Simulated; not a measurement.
# Charge state −1 of F_i (void) in SrO (Fm-3m), part 2 of 2

Wanted: the geometry of F_i (void) at charge −1 in SrO (Fm-3m), and the states that it brings. We take a cell of 54 host atoms with 1 F put in.

Plane-wave PAW DFT, r2SCAN; relaxation and single points of a defect supercell at fixed charge in a uniform background.

So far: The structure; Relaxing the atoms, r2SCAN.

## Step 3: Levels and charges at this geometry

Level of this step: plane-wave PAW DFT, r2SCAN; single point of a charged defect supercell on the structure relaxed with r2SCAN; PAW set soft_1.

Defect states can disperse in a cell of this size, so the energy is taken again at a 2×2×2 shifted mesh, on the relaxed structure. This run also reports how far each state near the gap is spread.

The sampling is now a 2×2×2 shifted mesh.

qm1.point/input.yaml reads:

```yaml
crystal:
  checkpoint: "../qm1.relax.run"
  host: checkpoint
total_charge: -1
basis:
  ecutwfc: 500
  xc_grid: 2
hamiltonian:
  xc: r2scan
  pseudopotentials: { kind: paw, paw: { folder: soft_1 } }
kpoints:
  mp_grid: { grid: [2, 2, 2], shift: [0.5, 0.5, 0.5] }
scf:
  occupations: { method: fermi_dirac, width: 0.01 }
  max_iter: 100
output:
  forces: true
  eigenvalues: true
  charged_corrections:
    epsilon: 3.86
    static_epsilon: 21.43
    defect_position: [0.25, 0.25, 0.916667]
  eigenstates: { localisation: true }
  populations: true
  band_densities: [{ bands: [v1, v1] }, { bands: [c1, c1] }]
  write_density: true
  write_potential: true
  volumetric_format: npy
checkpoint:
  read: "../qm1.relax.run"
  write: "../qm1.point.run"
  compress: false
  write_wavefunctions: false
  write_every: 100000
```

Launch:

```bash
dft run input.yaml --threads 4 --pin off --max-ram 7536MiB --backend cpu --events-out ev --progress --plain --runs-dir out
```

Numbers of over 12 decimals in the logs are rounded to 6 here.

The log of the run:

```text
[...]
crystal.checkpoint: the structure is that of <dir>, a `relax` run, at its step 5: its result, under r2scan at a charge of -1 e; 55 atoms read, 0 with a starting moment; crystal.structure_sha256 for this input is
[...]
Crystal: 55 atoms, lattice volume = 927.516 Å³
Basis set: ecut = 500 eV, 23505 PW (Γ), exchange–correlation on 160×160×160 points (8 copies of the dense FFT grid, shifted against one another)
Bands: 275, of which v1, the nominal top of the filled ones, is band 220 counted from 1 (219 counted from 0)
Symmetry: 1 space group operations
[...]
k-points: 4 of 8 (time reversal used)
[...]
Stability of the state it starts from, as read at its close in the unpolarized treatment: not read negative (Ritz values of 1 − χ₀K, real part plus size of imaginary part, from 1.0 to 1.9, by its mixing steps under no symmetry)
[...]
SCF iter   1: F=—  HF=-112230.917685 eV  |F-HF|=—  |Δ(HF+E_count)|=         —  Δρ=5.24e-4  dr2=2.66e-3  dr2_τ=1.41e-4  ethr=3.14e-7  ⟨swp⟩=11.8  Hψ=10758  notcnv=0  defer=21
eigensolver tolerance schedule calibrated: the retry pair's looser diagonalisation under-reported the residual by θ = 0.48 (0.12/decade); [...]
[...]
SCF iter   2: F=—  HF=-112230.917130 eV  |F-HF|=—  |Δ(HF+E_count)|=   5.56e-4  Δρ=2.54e-4  dr2=2.72e-4  dr2_τ=1.06e-4  ethr=3.14e-7  ⟨swp⟩=2.0  Hψ=2022  notcnv=0  defer=25
[...]
SCF iter   6: F=-112230.918842 eV  HF=-112230.918842 eV  |F-HF|=4.16e-8  |Δ(HF+E_count)|=   2.49e-8  Δρ=2.76e-6  dr2=5.71e-8  dr2_τ=8.72e-9  ethr=1.56e-11  ⟨swp⟩=23.5  Hψ=10722  notcnv=0
SCF 1 converged in 6 iterations: F = -112230.918842 eV  dr2 = 5.71e-8
[...]
SCF converged after 6 iterations
Free energy (F): -112230.918842 eV
[...]
Internal energy: -112230.918842 eV  (E = F + TS)
E sigma→0 (E₀):  -112230.918842 eV
Fermi energy:    9.681769 eV
[...]
--- Forces (eV/Å), atoms counted from 1 ---
  atom   1  Sr    -0.00038144    -0.00176353    -0.00655045
  atom   2  O      0.00033271     0.00056579    -0.00144282
  [... 2 atoms left out ...]
  atom   5  Sr    -0.00095300    -0.00276810    -0.00262116
  [... 2 atoms left out ...]
  atom   8  O     -0.00052632     0.00144829     0.00063101
  [... 2 atoms left out ...]
  atom  11  Sr     0.00031176    -0.00763404    -0.00128270
  [... 6 atoms left out ...]
  atom  18  O     -0.00115154    -0.00631526    -0.00087639
  [... 1 atom left out ...]
  atom  20  O      0.00518652    -0.00379739     0.00403967
  [... 2 atoms left out ...]
  atom  23  Sr    -0.00642596     0.00033227     0.00015971
  [... 2 atoms left out ...]
  atom  26  O     -0.00927212    -0.00739406    -0.00960401
  [... 3 atoms left out ...]
  atom  30  O      0.00273519     0.00406507    -0.00282842
  [... 24 atoms left out ...]
  atom  55  F      0.00820872     0.01240520     0.01088142
  max |Σ_I F_I| component: 1.31e-2 eV/Å
--- Charged-cell corrections in eV (Makov–Payne, q = -1.000 e, ε = 3.860 of the electrons, 21.430 with the ions) ---
[...]
E_corr1          = +0.552417  (monopole, q²α_M/2εL)
  F Makov-Payne    = n/a  (the rows are of the electrons' constant alone; dft place-levels tells what screens the charge)
[...]
--- Band table (eV) ---
[...]
[... further k-points left out ...]
--- Löwdin populations: 55 sites ---
  site symbol       q [e]
     0     Sr      8.3254
     1      O      7.3797
  [... 2 atoms left out ...]
     4     Sr      8.3254
  [... 2 atoms left out ...]
     7      O      7.3735
  [... 2 atoms left out ...]
    10     Sr      8.3255
  [... 6 atoms left out ...]
    17      O      7.3796
  [... 1 atom left out ...]
    19      O      7.3736
  [... 2 atoms left out ...]
    22     Sr      8.3255
  [... 2 atoms left out ...]
    25      O      7.3737
  [... 3 atoms left out ...]
    29      O      7.3736
  [... 24 atoms left out ...]
    54      F      7.7847
  spilling = 0.018254 (of n_electrons = 440.000000)
--- Band densities, each state counted as filled ---
  window                                       electrons  max residual (eV)  cut levels
  bands: [v1, v1]                               2.000000             1.9e-9           0
  bands: [c1, c1]                               2.000000             2.0e-4           1
```

It took 1.8 min on 4 threads of Arm Neoverse V2, shared host; peak memory 5.6 GiB.

Under r2SCAN at a 2×2×2 shifted mesh the largest force component on this structure is 0.01 eV/Å.

From eigenstates.tsv, first k-point; energies on the run's zero. The participation number counts the atoms that a state is spread over, of 55; bands count from 0.

| spin | band | energy (eV) | occupation | participation | largest share on | share |
| --- | --- | --- | --- | --- | --- | --- |
| both | 214 | 7.482 | 2.00 | 12.1 | O30 | 0.14 |
| both | 215 | 7.511 | 2.00 | 11.9 | O26 | 0.18 |
| both | 216 | 7.512 | 2.00 | 11.9 | O26 | 0.18 |
| both | 217 | 7.654 | 2.00 | 4.0 | O26 | 0.48 |
| both | 218 | 7.705 | 2.00 | 5.3 | O30 | 0.37 |
| both | 219 | 7.706 | 2.00 | 5.2 | O8 | 0.38 |
| both | 220 | 11.872 | 0.00 | 49.7 | Sr5 | 0.03 |
| both | 221 | 11.872 | 0.00 | 49.7 | Sr5 | 0.03 |
| both | 222 | 11.956 | 0.00 | 47.2 | Sr25 | 0.04 |
| both | 223 | 12.348 | 0.00 | 49.0 | Sr17 | 0.03 |
| both | 224 | 12.348 | 0.00 | 49.0 | Sr3 | 0.03 |

Under r2SCAN at the first k-point of a 2×2×2 shifted mesh, the highest filled state is spread over 5 of 55 atoms, and the lowest empty one, 4.17 eV above it, is spread over 50 of 55 atoms.

Löwdin populations of the atoms near the centre, and their excess over far atoms of the same element, which can also hold differences between inequivalent host sites (the log counts sites from 0):

| atom | distance from the centre (Å) | electrons | excess |
| --- | --- | --- | --- |
| F55 | 0.01 | 7.785 | - |
| Sr11 | 2.27 | 8.325 | -0.008 |
| Sr5 | 2.27 | 8.325 | -0.008 |
| Sr23 | 2.27 | 8.325 | -0.008 |
| Sr1 | 2.28 | 8.325 | -0.008 |
| O30 | 2.53 | 7.374 | -0.007 |
| O8 | 2.54 | 7.374 | -0.007 |
| O26 | 2.54 | 7.374 | -0.007 |

Smooth density of the highest filled band in the ac plane at fractional y = 0.250, through the centre, with atoms of F within 0.45 Å of it.

Values in units of 1e-2 Å⁻³, 13 rows by 16 columns, each cell a mean:
```
1.0 1.5 0.3 5.9 3.0 0.2 0.1 0.1 0.0 0.0 0.1 0.0 0.0 0.0 0.0 0.0
0.0 0.2 0.1 0.8 6.2 1.2 0.1 0.0 0.0 0.0 0.0 0.0 0.0 0.0 0.0 0.0
0.0 0.1 0.1 0.1 0.3 0.4 0.1 0.0 0.1 0.0 0.0 0.0 0.0 0.0 0.0 0.0
0.2 0.1 0.0 0.1 0.7 2.0 1.2 0.2 0.0 0.0 0.1 0.1 0.0 0.0 0.0 0.1
0.1 0.2 0.0 0.0 0.1 0.5 0.6 0.2 0.0 0.0 0.0 0.0 0.0 0.0 0.0 0.0
0.0 0.0 0.0 0.0 0.0 0.0 0.2 0.2 0.0 0.0 0.0 0.0 0.0 0.0 0.0 0.0
0.0 0.0 0.0 0.0 0.0 0.0 0.0 0.0 0.0 0.1 0.1 0.0 0.0 0.0 0.0 0.0
0.1 0.1 0.0 0.0 0.0 0.0 0.0 0.0 0.0 0.1 0.3 0.1 0.0 0.0 0.0 0.0
0.2 0.2 0.0 0.0 0.0 0.1 0.0 0.0 0.0 0.0 0.0 0.1 0.2 0.0 0.0 0.0
0.0 0.0 0.0 0.0 0.0 0.0 0.0 0.0 0.0 0.0 0.0 0.1 0.2 0.0 0.0 0.0
0.0 0.1 0.1 0.0 0.0 0.0 0.0 0.0 0.0 0.0 0.0 0.0 0.0 0.0 0.1 0.0
0.8 0.3 0.0 0.0 0.0 0.1 0.1 0.0 0.0 0.0 0.0 0.1 0.0 0.1 0.3 0.2
3.5 1.9 0.2 0.3 0.1 0.1 0.2 0.1 0.0 0.1 0.1 0.1 0.1 0.0 0.1 0.3
```
Columns run along a (10.9 Å), rows up along c (10.9 Å). Atoms in or near the plane, at fractional coordinates: F at (0.25, 0.92).

Smooth density of the lowest empty band in the ac plane at fractional y = 0.250, through the centre, with atoms of F within 0.45 Å of it.

Ten steps, logarithmic in the rise over the least value, from '_' (0.14 × 1e-3 Å⁻³) to '@' (6.70 × 1e-3 Å⁻³), each cell a mean:
```
==--====--..==++--::======--++**##%%%%##**==--==++**##%%%%##**
**--..----::++####--::----__==**##%%%%%%##**--..==**##%%%%%%##
%%##++++++==--++##++::==++++++##%%%%%%%%%%####++++##%%%%%%%%%%
%%%%%%%%@@%%++--::::::++##%%%%%%%%%%%%%%%%%%%%%%@@@@%%%%%%%%%%
######%%@@@@##==------==**%%@@@@########******##@@@@%%##**####
++==--++%%%%##----==++==--==##%%##==--==++==----**%%%%**--==++
--::::==##%%##++..==++++==..==##%%##++::::------++##%%%%**----
======++##%%%%##++====++++--==**%%%%##**==--==++**##%%%%%%##++
**==--++##%%%%%%##**++++++==++##%%%%%%##**++--==**##%%@@@@%%##
##**::==##%%%%%%%%####++====**##%%%%%%%%%%##==::++##%%@@@@@@%%
%%%%**++##%%%%%%%%%%%%##**--++##%%%%%%%%%%%%##++++##%%@@@@@@@@
%%%%%%%%%%%%%%%%########%%####%%%%%%%%%%%%%%%%%%%%%%%%%%%%%%%%
######%%@@@@##************##%%%%####********####@@@@%%########
++==--++%%@@##--::======::--##%%##==::======----**%%%%++--==++
==--::==**%%##**----====----**%%%%##++::--==--::++##%%##++----
==----++**##%%##**==========**%%%%%%##**========++##%%%%##**++
++--::++**##%%%%##**++==--==**%%%%@@%%%%**==----++##%%%%%%%%##
##**::==##%%%%%%%%%%##**--::**%%%%@@@@@@%%##==..++##%%%%%%%%%%
%%%%**++##%%%%%%%%%%%%####==**%%@@@@@@@@@@%%##++++##%%%%%%%%%%
##%%%%%%%%%%%%########%%%%%%##%%@@%%%%%%%%%%%%%%%%%%%%%%%%####
++++**%%@@@@##++++++******##%%%%%%##############%%%%##********
==::..++%%@@##--__--==++==::**%%##==--==++==--::**%%##==--====
++++==--++****==--==++++++==++##%%##==::--==--::++##%%##++==++
++++++==----------==++**++==++##%%%%##++========++**##%%##**++
```
Columns run along a (10.9 Å), rows up along c (10.9 Å). Atoms in or near the plane, at fractional coordinates: F at (0.25, 0.92).

Electrostatic potential energy in the ac plane at fractional y = 0.250, through the centre, with atoms of F within 0.45 Å of it. With pseudopotentials it is smooth inside the atoms' cores, unlike the true potential.

Ten even steps from '_' (-20 eV) to '@' (13 eV), each cell a mean:
```
@@@@@@@@@@%%::..++@@@@@@@@@@@@@@@@@@@@@@@@@@@@@@@@@@@@@@@@@@@@
@@@@%%%%@@%%..____--@@@@%%%%@@@@@@@@@@@@@@@@%%%%%%@@@@@@@@@@@@
%%##****##%%**..____##%%##****##%%@@@@@@@@%%##****##%%%%@@@@@@
%%##++::::++##%%****%%%%**==::--**%%@@@@@@%%**==..::++##@@@@@@
@@%%**::__..++%%@@@@@@@@##==____--##%%@@@@@@##++..__::**%%@@@@
@@@@%%**----++##@@@@@@@@%%##==::--**%%@@@@@@@@##++----++%%@@@@
%%@@@@%%##****##@@@@@@@@@@@@##****##%%@@@@%%@@@@%%##**##%%@@@@
%%%%@@@@@@%%%%%%@@@@@@@@@@@@@@@@%%%%@@@@@@%%%%@@@@@@%%%%%%@@@@
@@@@@@@@@@@@@@@@@@@@@@@@@@@@@@@@@@@@@@@@@@@@@@@@@@@@@@@@@@@@@@
@@@@%%%%@@@@@@@@@@@@@@@@@@%%@@@@@@@@@@@@@@@@%%%%%%@@@@@@@@@@@@
%%##******##%%@@@@@@@@%%##****##%%@@@@@@@@%%##****##%%%%@@@@@@
%%##++::::==##%%@@@@@@%%**--::--**%%@@@@@@%%**==::::++##@@@@@@
@@%%**::__..++##@@@@@@%%##--____--##%%@@@@@@##++..__::**%%@@@@
@@@@%%**--::==##%%@@@@@@%%**==::--**%%@@@@@@@@##++----++%%@@@@
%%%%@@%%##****##@@@@%%%%@@@@##****##%%@@@@%%@@@@%%##**##%%@@@@
%%%%@@@@@@%%%%%%@@@@@@%%@@@@@@%%%%%%@@@@@@%%%%@@@@@@%%%%%%@@@@
@@@@@@@@@@@@@@@@@@@@@@@@@@@@@@@@@@@@@@@@@@@@@@@@@@@@@@@@@@@@@@
@@%%%%%%@@@@@@@@@@@@@@@@%%%%%%@@@@@@@@@@@@@@%%%%%%@@@@@@@@@@@@
%%##******##%%@@@@@@@@%%##****##%%@@@@@@@@%%##****##%%@@@@@@@@
%%##++::::==##%%@@@@@@%%**--..--**%%@@@@@@%%**==..::++%%@@@@@@
@@%%**--__..++##@@@@@@@@##==____--##%%@@@@@@##++..__::**%%@@@@
@@@@%%**==--++##@@@@@@@@%%##==::==**%%@@@@@@@@##++----**%%@@@@
@@@@@@%%######%%@@@@@@@@@@@@%%##**##%%@@@@%%@@@@%%##**##%%@@@@
@@@@@@@@@@@@%%%%@@@@@@@@@@@@@@@@%%%%@@@@@@%%%%@@@@@@%%%%@@@@@@
```
Columns run along a (10.9 Å; values clipped at the 3rd and 97th percentile), rows up along c (10.9 Å). Atoms in or near the plane, at fractional coordinates: F at (0.25, 0.92).

From the caveats of place-levels on the r2SCAN run of this state at a 2×2×2 shifted mesh, each cut to its opening words:

- charge −1: it parts from the run at its places by a charge that spreads by about 2.3 Å along one vector (1.5 Å or more is wide), by its potential at epsilon 3.86, taken [...]
- charge −1: its displacements don't fall off away from the defect: farther atoms stand 0.024 Å off the host's places

## Step 4: Summary of results

```json
{
 "charge": "−1",
 "total moment": "none, the run has no spin polarisation",
 "energy gained in the first finished relaxation of this state as set up": "2.26 eV, from the start as set up",
 "largest displacement from the places given at the start": "0.31 Å",
 "neighbours of F55": "Sr 2.27, Sr 2.27, Sr 2.27, Sr 2.27, O 2.54, O 2.54, O 2.54, O 2.54 Å",
 "highest filled state at the first k-point": "spread over 5 of 55 atoms",
 "lowest empty state at the first k-point": "4.17 eV above it, spread over 50 of 55 atoms"
}
```

What this shows: At charge −1 the cell relaxes by 2.26 eV from its start (a figure that depends in part on that start) in its first finished relaxation; after the last one (r2SCAN) atoms stand up to 0.31 Å from the places given at the start; at the first k-point the highest filled state is spread over 5 of 55 atoms and the lowest empty one lies 4.17 eV above it. place-levels (r2SCAN) holds charge −1 at 0 μB, and puts (0/−1) at 0.32 eV above the valence top, with a gap of 3.80 eV. The energy fell by 2.255 eV from the randomly displaced start; against the sites as typed, O20 ends farthest off, by 0.31 Å, once the mean shift is taken out. Against a neutral run at the same places, place-levels reads the difference in charge as wide (2.29 Å where it is widest against the cell, wide from 1.55 Å); the carrier so read can be that of either run. What this leaves open: r2SCAN makes the gap too small and tends to spread out bound carriers.

[Logs are printed without paths, hosts, clocks, repeated set-up lines and the standing remarks that a program may print on its own settings, such as how far it seeks lower states.]

[Hosts, paths, dates, database ids (printed as entryN), source tags and the programs' standing remarks are cut or masked in the printed files.]

[A defect's name tells the site on which it was built; relaxed atoms can leave that site.]

[For some hosts the program warned that the k-mesh of the response run may be too coarse for force constants and the static dielectric constant; such warnings are not shown here.]
